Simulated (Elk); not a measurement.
# Electronic dielectric constant and responding electrons of cubic BAs from a coarse table of its computed absorption

## What is wanted

Cubic boron arsenide is studied as a semiconductor that conducts heat very well. To design an optical coating on it, or to estimate how strongly its electrons screen a charged impurity, one needs its electronic dielectric constant ε∞, the response of the electrons with the nuclei held still. This memo obtains ε∞ from thirteen values of the computed absorption ε₂, counts the electrons that have responded by 14 eV, and bounds what the transitions above that energy can still add. The refractive index at 1550 nm follows from the same table.

## Two sum rules

The polarization cannot precede the field. Hence ε(ω) − 1 is analytic in the upper half of the complex frequency plane, and its real part follows from its imaginary part:

ε₁(ω) − 1 = (2/π) P∫₀^∞ ω′ε₂(ω′) dω′ / (ω′² − ω²)

At ω = 0 the weight becomes 1/ω′, so low transitions count most. Far above all transitions the denominator tends to −ω², while the electrons respond as if free, with ε₁ → 1 − ω_p²/ω². Equating the two forms gives the f-sum rule, written here in energies:

(2/π) ∫₀^∞ E ε₂ dE = (ħω_p)²

Both rules are exact when all electrons and all energies are included. Three approximations enter here: only the valence electrons are counted, the integrals stop at E_max, and each bin is represented by its mean ε₂ and its central energy.

Above E_max the factor 1/E is at most E/E_max². The missing part of ε∞ is therefore bounded by the missing part of the f-sum:

δε ≤ (ħω_p)² (1 − N_eff/N) / E_max²

| quantity | symbol | value | unit | origin |
| --- | --- | --- | --- | --- |
| volume of the cell | V | 27.25 | Å³ | from the cell |
| valence electrons in the cell: 1 As × 5 + 1 B × 3 | N | 8 | – | counted from the periodic table |
| origin of the cell | cell | measured (diffraction) | – | structure |
| k-point mesh of the calculation | k | 17×17×17 | – | setting of the run |
| Lorentzian broadening of the spectrum | η | 0.1 | eV | setting of the run |
| width of the energy bins | ΔE | 1 | eV | chosen condition |
| upper end of the table | E_max | 14 | eV | chosen condition |
| wavelength | λ | 1550 | nm | chosen condition |

Constants: ħ^2/2m_0 = 3.81 eV Å²; e^2/4πε_0 = 14.4 eV Å; hc = 1239.8 eV nm.

The cell is a measured one; starting structures of one or more of the runs came from the Crystallography Open Database.

## Working

The valence-electron density is

n = N/V = 8 / 27.25 Å³ = 0.2936 Å⁻³

and the free-electron plasma energy is

ħω_p = √[8πn (e²/4πε₀)(ħ²/2m₀)]

ħω_p = √(8π × 0.2936 Å⁻³ × 14.40 eV Å × 3.81 eV Å²) = 20.12 eV

The absorption was computed with density-functional theory (PBEsol), for independent electrons and without local fields.

mean of ε₂ in each bin, with the two integrands at the bin's centre (computed: Elk 11.2.3, DFT, PBEsol, all-electron APW+lo, Dirac cores, scalar-relativistic bands, independent-particle optical response without local fields):

| E (eV) | mean ε₂ | ε₂/E (1/eV) | E·ε₂ (eV) |
| --- | --- | --- | --- |
| 1.5 | 0.123 | 0.0820 | 0.184 |
| 2.5 | 0.370 | 0.148 | 0.925 |
| 3.5 | 4.59 | 1.31 | 16.1 |
| 4.5 | 14.3 | 3.18 | 64.4 |
| 5.5 | 26.4 | 4.80 | 145 |
| 6.5 | 13.8 | 2.12 | 89.7 |
| 7.5 | 9.13 | 1.22 | 68.5 |
| 8.5 | 4.39 | 0.516 | 37.3 |
| 9.5 | 3.05 | 0.321 | 29.0 |
| 10.5 | 1.88 | 0.179 | 19.7 |
| 11.5 | 1.61 | 0.140 | 18.5 |
| 12.5 | 1.22 | 0.0976 | 15.2 |
| 13.5 | 1.08 | 0.0800 | 14.6 |

Adding the third column gives Σε₂/E = 14.19 eV⁻¹. Adding the fourth gives ΣEε₂ = 519.3 eV, provided the products are formed afresh from the first two columns; the printed entry of 145 eV has lost 0.2 eV in rounding.

The small ε₂ below 3 eV is the wing of the Lorentzian lines, not absorption across the indirect gap, since the calculation contains only vertical transitions. It belongs in the sum, because a broadened line obeys the sum rules only with its wings.

With ΔE = 1 eV, the table alone gives

ε_table = 1 + (2/π) × 14.19 eV⁻¹ × 1 eV = 10.03

The number of electrons that have responded is

N_eff = N (2/π) ΣEε₂ ΔE / (ħω_p)²

N_eff = 8 × (2/π) × 519.3 eV × 1 eV / (20.12 eV)² = 6.53

The strength of about 1.5 of the eight valence electrons is still missing. It can add at most

δε_max = (20.12 eV)² × (1 − 6.53/8) / (14 eV)² = 0.380

This limit would be reached only if all the missing strength sat at 14 eV. Since Eε₂ is already low and falling in the last bins, the strength must be spread over a wider range, and the true addition is smaller. Half the bound corresponds to an effective energy of √2 E_max, roughly 20 eV, and is taken as a guess:

ε∞ ≈ 10.03 + 0.380/2 = 10.22

The mean transition energy shows how the result depends on the spectrum:

Ē = √(ΣEε₂ / Σ(ε₂/E)) = √(519.3 eV / 14.19 eV⁻¹) = 6.05 eV

For the index, the photon energy is

E₀ = hc/λ = 1239.8 eV nm / 1550 nm = 0.7999 eV

This lies below the gap and below the first bin, so no denominator in the table vanishes. Dividing each Eε₂ by E² − E₀² and adding the quotients gives 14.58 eV⁻¹. The tail hardly changes between zero and E₀, and the same half-bound is used:

n(λ) = √(1 + (2/π) × 14.58 eV⁻¹ × 1 eV + 0.380/2) = 3.236

| step | symbol | value | unit |
| --- | --- | --- | --- |
| valence-electron density | n | 0.2936 | 1/Å³ |
| free-electron plasma energy | ħω_p | 20.12 | eV |
| sum of the column ε₂/E | Σε_2/E | 14.19 | 1/eV |
| sum of the column E·ε₂ | ΣEε_2 | 519.3 | eV |
| dielectric constant from the table | ε_table | 10.03 | – |
| electrons that have responded up to the end of the table | N_eff | 6.53 | – |
| most that the remaining counted electrons can add | δε_max | 0.380 | – |
| table plus half of that bound | ε_∞^est | 10.22 | – |
| mean transition energy of the table | Ē | 6.05 | eV |
| photon energy | E_0 | 0.7999 | eV |
| sum of E·ε₂/(E² − E₀²) over the bins | ΣEε_2/(E^2 - E_0^2) | 14.58 | 1/eV |
| refractive index at that wavelength | n(λ) | 3.236 | – |

## The answer and its doubt

For this computed spectrum ε∞ is 10.22, within a range from 10.03 with no tail to 10.41 with the full bound. About four fifths of the valence strength has acted by 14 eV, and the rest can change ε∞ by no more than about 4 %.

The bound assumes that exactly eight electrons share the valence strength. The share can be slightly larger, because transitions from the cores into filled valence states are blocked; a tenth of an electron more would raise the bound by roughly 0.03. Excitations of the cores themselves lie outside the bound, though their high energies weigh them down.

For the real crystal the larger doubt lies in the spectrum. The definitions above give

ε_table − 1 = (2/π) ΣEε₂ ΔE / Ē²

At fixed strength, ε − 1 thus falls as 1/Ē². A semilocal functional typically places the transitions of such a semiconductor too low by roughly 0.5 to 1 eV. If the strength stayed fixed, raising Ē by that much would lower ε − 1 by roughly 15 to 25 %; if the correction also raised the strength, the drop would be smaller. Electron-hole attraction, also absent, moves strength back down and recovers part of the loss. A doubt of roughly 10 % for the crystal is a reasonable working figure, not a derived one.

A better value needs quasiparticle energies, electron-hole attraction and local fields in the calculation, with enough empty bands to follow the tail. Alternatively, the index can be measured by ellipsometry or interference fringes in the transparent range of a good crystal.

## Weighing the comparison

| quantity | estimate | reference | unit | estimate less reference |
| --- | --- | --- | --- | --- |
| dielectric constant, table plus half the bound, against the program's sum over transitions (independent particles, no local fields) | 10.22 | 10.25 (a) | – | −0.030 (−0.3 %) |
| dielectric constant from the table alone | 10.03 | 10.25 (a) | – | −0.22 (−2.1 %) |
| refractive index, against the root of the program's ε₁ at that photon energy | 3.236 | 3.234 (a) | – | +0.0020 (+0.1 %) |

(a) Full calculation: Elk 11.2.3, DFT, PBEsol, all-electron APW+lo, Dirac cores, scalar-relativistic bands, independent-particle optical response without local fields.

The references come from the same calculation as the table, so they test the binning and the tail, not the physics of BAs.

The table alone falls short by 0.22, which lies inside the bound of 0.380. Two other causes can be sized. The Lorentzian wing below 1 eV is left out; if its ε₂/E is no larger than in the first bin, it would add at most about 0.05. Placing each bin's absorption at its centre can err by a few hundredths in either direction. By elimination, most of the shortfall comes from transitions above 14 eV.

With half the bound added, both ε∞ and the index agree with their references well within the freedom of that guess, which is about ±0.19 in ε∞ and ±0.03 in the index. The closeness does not fix the true tail to the same accuracy, because the reference sum itself ends with the computed empty bands and omits a small part at high energy.

Wall times in the study that this comes from, which may hold more runs than are used here (Elk, PBEsol, LAPW, BAs, 2 atoms), all on 4 threads of Intel Xeon at 2.50GHz (Skylake/Cascade Lake), shared host:

| run | k-mesh | runs | wall time |
| --- | --- | --- | --- |
| SCF | 12×12×12 | 4 | 22 to 40 s each |
| SCF | 17×17×17 | 2 | 42 to 49 s each |
| independent-particle spectrum | 17×17×17 | 1 | 15 s |

Each time is that of one step. Some steps read the files of earlier runs, which need not all be listed here.
